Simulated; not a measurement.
# Na_Zn-H (0) in a 96-atom cell of ZnO (P6_3mc), part 2 of 2

Wanted: the geometry of Na_Zn-H at charge 0 in ZnO (P6_3mc), and the states that it brings. We take a cell of 96 host atoms with 1 Na put on a site of the host and 1 H added.

Plane-wave PAW DFT, PBE; relaxation and single points of a defect supercell.

So far. Step 2 (Relaxing the atoms, PBE): Neighbours of the added atoms: H97: O12 0.98, O35 2.21, O10 2.21 Å.

### 3. Single point on the relaxed structure

Level of this step: plane-wave PAW DFT, PBE; single point of a neutral defect supercell on the structure relaxed with PBE.

This run also reports how far each state near the gap is spread.

q0.point/input.yaml reads:

```yaml
crystal:
  checkpoint: "../q0.relax_smeared.run"
  host: checkpoint
basis:
  ecutwfc: 420
  xc_grid: 2
hamiltonian:
  xc: pbe
kpoints:
  mp_grid: { grid: [1, 1, 1] }
scf:
  occupations: { method: fermi_dirac, width: 0.01 }
  max_iter: 60
output:
  forces: true
  eigenvalues: true
  charged_corrections:
    epsilon: [5.21, 5.21, 5.27]
    static_epsilon: [10.55, 10.55, 11.59]
    defect_position: [0.5, 0.333333, 0.499225]
  eigenstates: { localisation: true }
  populations: true
  band_densities: [{ bands: [v1, v1] }, { bands: [c1, c1] }]
  write_density: true
  write_potential: true
  volumetric_format: npy
checkpoint:
  read: "../q0.relax_smeared.run"
  write: "../q0.point.run"
  compress: false
  write_wavefunctions: false
  write_every: 100000
```

Launch:

```console
> dft run input.yaml --threads 4 --pin off --max-ram 7536MiB --backend cpu --events-out ev --progress --plain --runs-dir out
```

Numbers of over 12 decimals in the logs are rounded to 6 here.

Output:

```text
[...]
crystal.checkpoint: the structure is that of <dir>, a `relax` run, at its step 7: its result, under pbe at a charge of 0 e; 97 atoms read, 0 with a starting moment; crystal.structure_sha256 for this input is
[...]
Crystal: 97 atoms, lattice volume = 1183.109 Å³
Basis set: ecut = 420 eV, 23045 PW (Γ), exchange–correlation on 160×160×144 points (8 copies of the dense FFT grid, shifted against one another)
Bands: 528, of which v1, the nominal top of the filled ones, is band 431 counted from 1 (430 counted from 0)
Symmetry: 1 space group operations
[...]
k-points: 1
[...]
Stability of the state it starts from, as read at its close in the unpolarized treatment: not read negative (Ritz values of 1 − χ₀K, real part plus size of imaginary part, from 1.1 to 1.4, by its mixing steps under no symmetry)
[...]
SCF iter   1: F=—  HF=-184751.230934 eV  |F-HF|=—  |Δ(HF+E_count)|=         —  Δρ=1.99e-6  dr2=4.67e-8  ethr=1.71e-11  ⟨swp⟩=4.0  Hψ=1301  notcnv=0
[...]
SCF iter   2: F=-184751.230934 eV  HF=-184751.230934 eV  |F-HF|=6.20e-9  |Δ(HF+E_count)|=   7.22e-9  Δρ=8.76e-7  dr2=1.57e-8  ethr=5.42e-12  ⟨swp⟩=9.0  Hψ=3713  notcnv=0
SCF 1 converged in 2 iterations: F = -184751.230934 eV  dr2 = 1.57e-8
[...]
SCF converged after 2 iterations
Free energy (F): -184751.230934 eV
[...]
Internal energy: -184751.230934 eV  (E = F + TS)
E sigma→0 (E₀):  -184751.230934 eV
Fermi energy:    7.099822 eV
[...]
--- Forces (eV/Å), atoms counted from 1 ---
  atom   1  Zn     0.00066629     0.00070514     0.00030709
  atom   2  Zn    -0.00074748     0.00037779    -0.00001749
  [... 9 atoms left out ...]
  atom  12  O      0.00546250     0.00364789     0.00194987
  [... 36 atoms left out ...]
  atom  49  Zn    -0.00008234     0.00056781    -0.00028031
  [... 2 atoms left out ...]
  atom  52  Na    -0.00484928    -0.00306629     0.00377340
  atom  53  Zn     0.00035022    -0.00082010    -0.00026357
  [... 4 atoms left out ...]
  atom  58  O      0.00108804    -0.00153632    -0.00139709
  [... 2 atoms left out ...]
  atom  61  Zn    -0.00099034    -0.00013277    -0.00058518
  [... 5 atoms left out ...]
  atom  67  O     -0.00091160    -0.00040029    -0.00311118
  [... 10 atoms left out ...]
  atom  78  Zn    -0.00048659     0.00059311    -0.00025985
  [... 4 atoms left out ...]
  atom  83  O     -0.00080405     0.00188631    -0.00145690
  [... 2 atoms left out ...]
  atom  86  Zn    -0.00062725    -0.00081194    -0.00050639
  [... 11 atoms left out ...]
  max |Σ_I F_I| component: 1.12e-4 eV/Å
--- Band table (eV) ---
[...]
--- Löwdin populations: 97 sites ---
  site symbol       q [e]
     0     Zn     10.5774
     1     Zn     10.5752
  [... 9 atoms left out ...]
    11      O      6.9880
  [... 36 atoms left out ...]
    48     Zn     10.5734
  [... 2 atoms left out ...]
    51     Na      8.3095
    52     Zn     10.5742
  [... 4 atoms left out ...]
    57      O      7.2578
  [... 2 atoms left out ...]
    60     Zn     10.5749
  [... 5 atoms left out ...]
    66      O      7.2538
  [... 10 atoms left out ...]
    77     Zn     10.5742
  [... 4 atoms left out ...]
    82      O      7.2578
  [... 2 atoms left out ...]
    85     Zn     10.5749
  [... 11 atoms left out ...]
  spilling = 0.009518 (of n_electrons = 862.000000)
--- Band densities, each state counted as filled ---
  window                                       electrons  max residual (eV)  cut levels
  bands: [v1, v1]                               2.000000             3.5e-9           0
  bands: [c1, c1]                               2.000000             2.3e-5           0
```

Wall time 18 s (4 threads of Arm Neoverse V1, shared host); peak memory 1.9 GiB; 70 s of CPU time.

From eigenstates.tsv, first k-point; energies on the run's zero. The participation number counts the atoms that a state is spread over, of 97; bands count from 0.

```csv
spin,band,energy (eV),occupation,participation,largest share on,share
both,425,6.335,2.00,70.8,O67,0.03
both,426,6.348,2.00,43.6,O67,0.05
both,427,6.422,2.00,32.9,O58,0.10
both,428,6.639,2.00,68.0,O58,0.03
both,429,6.702,2.00,79.4,O68,0.02
both,430,6.711,2.00,72.8,O58,0.03
both,431,7.485,0.00,95.3,Zn5,0.01
both,432,10.043,0.00,77.4,Zn3,0.03
both,433,10.111,0.00,76.8,Zn4,0.02
both,434,10.352,0.00,60.8,Zn30,0.03
both,435,10.406,0.00,67.6,Zn15,0.03
```

Under PBE at the zone centre alone, the highest filled state is spread over 73 of 97 atoms, and the lowest empty one, 0.77 eV above it, is spread over 95 of 97 atoms.

Valence electrons by atom (Löwdin), nearest atoms first, with the excess over far atoms of the same element, which can also hold differences between inequivalent host sites (the log counts sites from 0):

```csv
atom,distance from the centre (Å),electrons,excess
Na52,0.14,8.309,-
O58,2.16,7.258,0.008
O83,2.16,7.258,0.008
O67,2.17,7.254,0.004
O12,2.46,6.988,-0.262
Zn61,3.24,10.575,-0.003
Zn86,3.25,10.575,-0.003
Zn53,3.25,10.574,-0.003
```

Smooth density of the highest filled band in the ac plane at fractional y = 0.333, through the centre, with atoms of Zn and O and Na and H within 0.45 Å of it.

Values in units of 1e-2 Å⁻³, 13 rows by 16 columns, each cell a mean:
```
0.5 0.0 0.0 0.0 0.0 0.5 0.0 0.2 1.0 0.0 0.0 0.0 0.0 0.7 0.0 0.1
0.0 0.0 0.0 0.0 0.0 0.0 0.0 0.0 0.0 0.0 0.0 0.0 0.0 0.0 0.0 0.0
0.0 0.0 0.0 0.0 0.0 0.8 0.1 0.0 0.0 0.0 0.0 0.0 0.0 0.7 0.0 0.0
0.3 0.0 0.0 0.0 0.1 1.2 0.0 0.3 0.7 0.0 0.0 0.0 0.2 1.8 0.0 0.1
0.2 0.0 0.0 0.0 0.0 0.0 0.0 0.0 0.0 0.0 0.0 0.0 0.0 0.0 0.0 0.0
0.1 0.0 0.0 0.0 0.0 0.0 0.0 0.0 0.0 0.0 0.0 0.0 0.0 0.0 0.0 0.1
1.3 0.0 0.0 0.0 0.0 0.0 0.0 0.0 0.0 0.0 0.0 0.0 0.0 0.2 0.0 0.7
0.0 0.0 0.0 0.0 0.1 0.0 0.0 0.0 0.0 0.0 0.0 0.0 0.0 0.7 0.0 0.0
0.0 0.0 0.0 0.0 0.0 0.0 0.0 0.0 0.0 0.0 0.0 0.0 0.0 0.0 0.0 0.0
0.0 0.0 0.0 0.0 0.1 1.1 0.1 0.0 0.0 0.0 0.0 0.0 0.2 2.4 0.1 0.0
0.5 0.0 0.0 0.0 0.1 0.6 0.0 0.2 0.9 0.0 0.0 0.0 0.0 0.2 0.0 0.1
0.0 0.0 0.0 0.0 0.0 0.0 0.0 0.0 0.0 0.0 0.0 0.0 0.0 0.0 0.0 0.0
1.1 0.0 0.0 0.0 0.0 0.0 0.0 0.6 1.3 0.0 0.0 0.0 0.0 0.0 0.0 0.6
```
Columns run along a (11.4 Å), rows up along c (10.6 Å). Atoms in or near the plane, at fractional coordinates: Zn at (0.34, 0.23), Zn at (0.00, 0.50), O at (0.00, 0.19), O at (0.29, 0.43), Zn at (0.33, 0.76), Zn at (0.00, 0.00), O at (0.00, 0.69), O at (0.33, 0.95), Zn at (0.83, 0.25), Na at (0.49, 0.49), O at (0.50, 0.19), O at (0.83, 0.44), Zn at (0.83, 0.75), Zn at (0.50, 0.00) and more.

Smooth density of the lowest empty band in the ac plane at fractional y = 0.333, through the centre, with atoms of Zn and O and Na and H within 0.45 Å of it.

Ten steps, logarithmic in the rise over the least value, from '_' (-0.24 × 1e-2 Å⁻³) to '@' (3.51 × 1e-2 Å⁻³), each cell a mean:
```
--++++++++++++====**%%##++==++==--==++++++++++++==++##%%++==++==
++++++++++++++====**%%##++==++++++++++++++++++====**%%%%**==++++
++++++++++++++++====++++====++++++++++++++++++++====++**====++++
++++++++++++++++++++====++++========++++++++++++++========++++++
====++++++++++****++==++++++==========++++++++++++++++++++++++==
++====++++++++****++--==++==++##%%**====++++++++++++::::++++====
%%**====++++++++****====++==**@@@@##====++++++++++++--==++==++##
%%##====++++++++++++++++++====++++======++++++++++++++++++==++##
**++====++++++++++++++++++++==========++++++++++++++++++++====++
====++++++++++++++++++++++++++======++++++++++++++++++++++++++==
++++**++++++++++++++++++++++========++++++++++++++++====++++++++
::++**++++++++================++++====++++++++++====++++==++++--
==++++++++++====++**++========++++====++++++++====++##%%**==++==
++++++++++++++==##%%**================++++++++====++##%%**==++++
++++++++++++++==**##++======++++++++++++++++++++====++++====++++
++++++++++++++++========++++++++++++++++++++++++++++====++++++++
====++++++++++++++++++++++++++======++++++++++++++++++++++++++==
++====++++++++++**++====++++==========++++++++++++++::::++++====
%%##====++++++++**++====++==++####**====++++++++++++====++====##
%%##++==++++++++++++++++++==++%%%%**====++++++++++++++++++==++##
++++====++++++++++++++++++====****++====++++++++++++++++++====++
====++++++++++++++++++++++++========++++++++++++++++++++++++++==
++++++++++++++++++========++++++++++++++++++++++++======++++++++
__++**++++++++++====++++==++++==..==++++++++++++==========++++--
```
Columns run along a (11.4 Å), rows up along c (10.6 Å). Atoms in or near the plane, at fractional coordinates: Zn at (0.34, 0.23), Zn at (0.00, 0.50), O at (0.00, 0.19), O at (0.29, 0.43), Zn at (0.33, 0.76), Zn at (0.00, 0.00), O at (0.00, 0.69), O at (0.33, 0.95), Zn at (0.83, 0.25), Na at (0.49, 0.49), O at (0.50, 0.19), O at (0.83, 0.44), Zn at (0.83, 0.75), Zn at (0.50, 0.00) and more.

Electrostatic potential energy in the ac plane at fractional y = 0.333, through the centre, with atoms of Zn and O and Na and H within 0.45 Å of it. With pseudopotentials it is smooth inside the atoms' cores, unlike the true potential.

Ten even steps from '0' (-38 eV) to '9' (12 eV), each cell a mean:
```
12699999940058410258999995115741
56899999930049754589999994004875
99999999985689998999999997448999
99999999987789999999999998778999
99999999842248999999999985335899
79999999620026865799999962003798
14899999731137500299999963113762
02899999975679611399999986557860
47999999999999987999999999999985
78999999999999999999999999999987
24799999999999755899999999999853
02589999999998300489999999889730
13699998524898300489999995115741
56899843100599766899999993004875
99999822313799999999999997448999
99999988888999999999999998778999
99999999875578999999999985335899
78999999731137987999999962002698
13899999620026721389999973113772
02899999842248610189999987557861
47999999987789854699999999999985
78999999999999988899999999999998
24799999999999643479999999999863
01589999997798410158999999889730
```
Columns run along a (11.4 Å; values clipped at the 3rd and 97th percentile), rows up along c (10.6 Å). Atoms in or near the plane, at fractional coordinates: Zn at (0.34, 0.23), Zn at (0.00, 0.50), O at (0.00, 0.19), O at (0.29, 0.43), Zn at (0.33, 0.76), Zn at (0.00, 0.00), O at (0.00, 0.69), O at (0.33, 0.95), Zn at (0.83, 0.25), Na at (0.49, 0.49), O at (0.50, 0.19), O at (0.83, 0.44), Zn at (0.83, 0.75), Zn at (0.50, 0.00) and more.

From the caveats of place-levels on the PBE run of this state at the zone centre alone, each cut to its opening words:

- charge 0: its only k-point is the zone centre, where a defect's energies can be off by tenths of an eV or more
- charge 0: its displacements don't fall off away from the defect: farther atoms stand 0.012 Å off the host's places

### 4. Summary of results

* charge: 0
* total moment: none, the run has no spin polarisation
* energy gained in the first finished relaxation of this state as set up: 3.47 eV, from the start as set up
* largest displacement from the places given at the start: 0.46 Å
* atoms nearest to the centre: Na 0.14, O 2.16, O 2.16, O 2.17, O 2.46, Zn 3.24, Zn 3.25, Zn 3.25, Zn 3.26, Zn 3.28, Zn 3.28, O 3.29, Zn 3.30 Å
* highest filled state at the first k-point: spread over 73 of 97 atoms
* lowest empty state at the first k-point: 0.77 eV above it, spread over 95 of 97 atoms

In words: At charge 0 the cell relaxes by 3.47 eV from its start (a figure that depends in part on that start) in its first finished relaxation; after the last one (PBE) atoms stand up to 0.46 Å from the places given at the start; at the first k-point the highest filled state is spread over 73 of 97 atoms and the lowest empty one lies 0.77 eV above it. place-levels (PBE) holds charge 0 at 0 μB (lowest) and 2 μB (0.76 eV over the lowest). The energy fell by 3.467 eV from the randomly displaced start; against the sites as typed, O12 ends farthest off, by 0.46 Å, once the mean shift is taken out. Limits: sampling at the zone centre alone can move energies of charged and open-shell states by tenths of an eV or more in cells of this size; PBE makes the gap too small and tends to spread out bound carriers.

[Logs are printed without paths, hosts, clocks, repeated set-up lines and the standing remarks that a program may print on its own settings, such as how far it seeks lower states.]

[Hosts, paths, dates, database ids (printed as entryN), source tags and the programs' standing remarks are cut or masked in the printed files.]

[A defect's name tells the site on which it was built; relaxed atoms can leave that site.]

[For some hosts the program warned that the k-mesh of the response run may be too coarse for force constants and the static dielectric constant; such warnings are not shown here.]
